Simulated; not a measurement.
Records of electronic-structure calculations.

### Tc of Pa (I4/mmm) from its phonons

It takes space group I4/mmm (No. 139, tetragonal). The conventional cell has a = 3.952 Å, b = 3.952 Å, c = 3.194 Å, α = 90.00°, β = 90.00°, γ = 90.00°. Nearest to Pa lie 10 Pa at 3.19 to 3.22 Å.

```xyz
1
Lattice="-1.9761 1.9761 1.5968 1.9761 -1.9761 1.5968 1.9761 1.9761 -1.5968" Properties=species:S:1:pos:R:3 pbc="T T T"
Pa    0.0000    0.0000    0.0000
```

```
method                                 : DFT PBEsol, scalar-relativistic, plane waves, PAW
program                                : unnamed code
settings of one run                    : cutoff 420 eV, 16×16×16 k-mesh, Methfessel-Paxton occupations, smearing width 0.2 eV, 20×20×20 scattering mesh, 4×4×4 q-mesh
cost                                   : 7 runs, 18 min in all on 4 threads of Intel Xeon Platinum 8488C (Sapphire Rapids), shared host (the runs of this entry)
notes                                  : The resistivity is not converged: the component that moves most changes by 41 % between the two finest meshes at 300 K. No spin–orbit coupling, which matters for Pa. The cell is held at the measured volume. The run’s transport test calls it not converged in the mesh; ρ(300 K) moves by 41 % in the component that moves most. μ* is a typed number, phonons are harmonic, and spin fluctuations are left out; at μ* = 0.13 McMillan’s formula turns 1 % in λ into about 3.6 % in Tc.
meshes                                 : q 4×4×4, k 16×16×16, scattering 20×20×20
coupling constant λ                    : 0.605
log mean phonon energy ħω_log          : 8.48 meV
Allen–Dynes Tc at μ* = 0.1             : 2.37 K
Allen–Dynes Tc at μ* = 0.13            : 1.67 K
anisotropic Eliashberg Tc at μ* = 0.1  : 2.63 K
anisotropic Eliashberg Tc at μ* = 0.13 : 1.9 K
```

In the last run (PBEsol, q 4×4×4, k 16×16×16, scattering 20×20×20), with λ = 0.60 and ħω_log = 8.48 meV, Tc at μ* = 0.13 is 1.6 K by McMillan's formula, 1.7 K by Allen and Dynes's and 1.9 K by the anisotropic Eliashberg equations. Allen and Dynes's formula meets the measured 1.4 K at μ* near 0.14.

[Logs are printed without paths, hosts, clocks, repeated set-up lines and the standing remarks that a program may print on its own settings, such as how far it seeks lower states.]

[Hosts, paths, dates, database ids (printed as entryN), source tags and the programs' standing remarks are cut or masked in the printed files.]
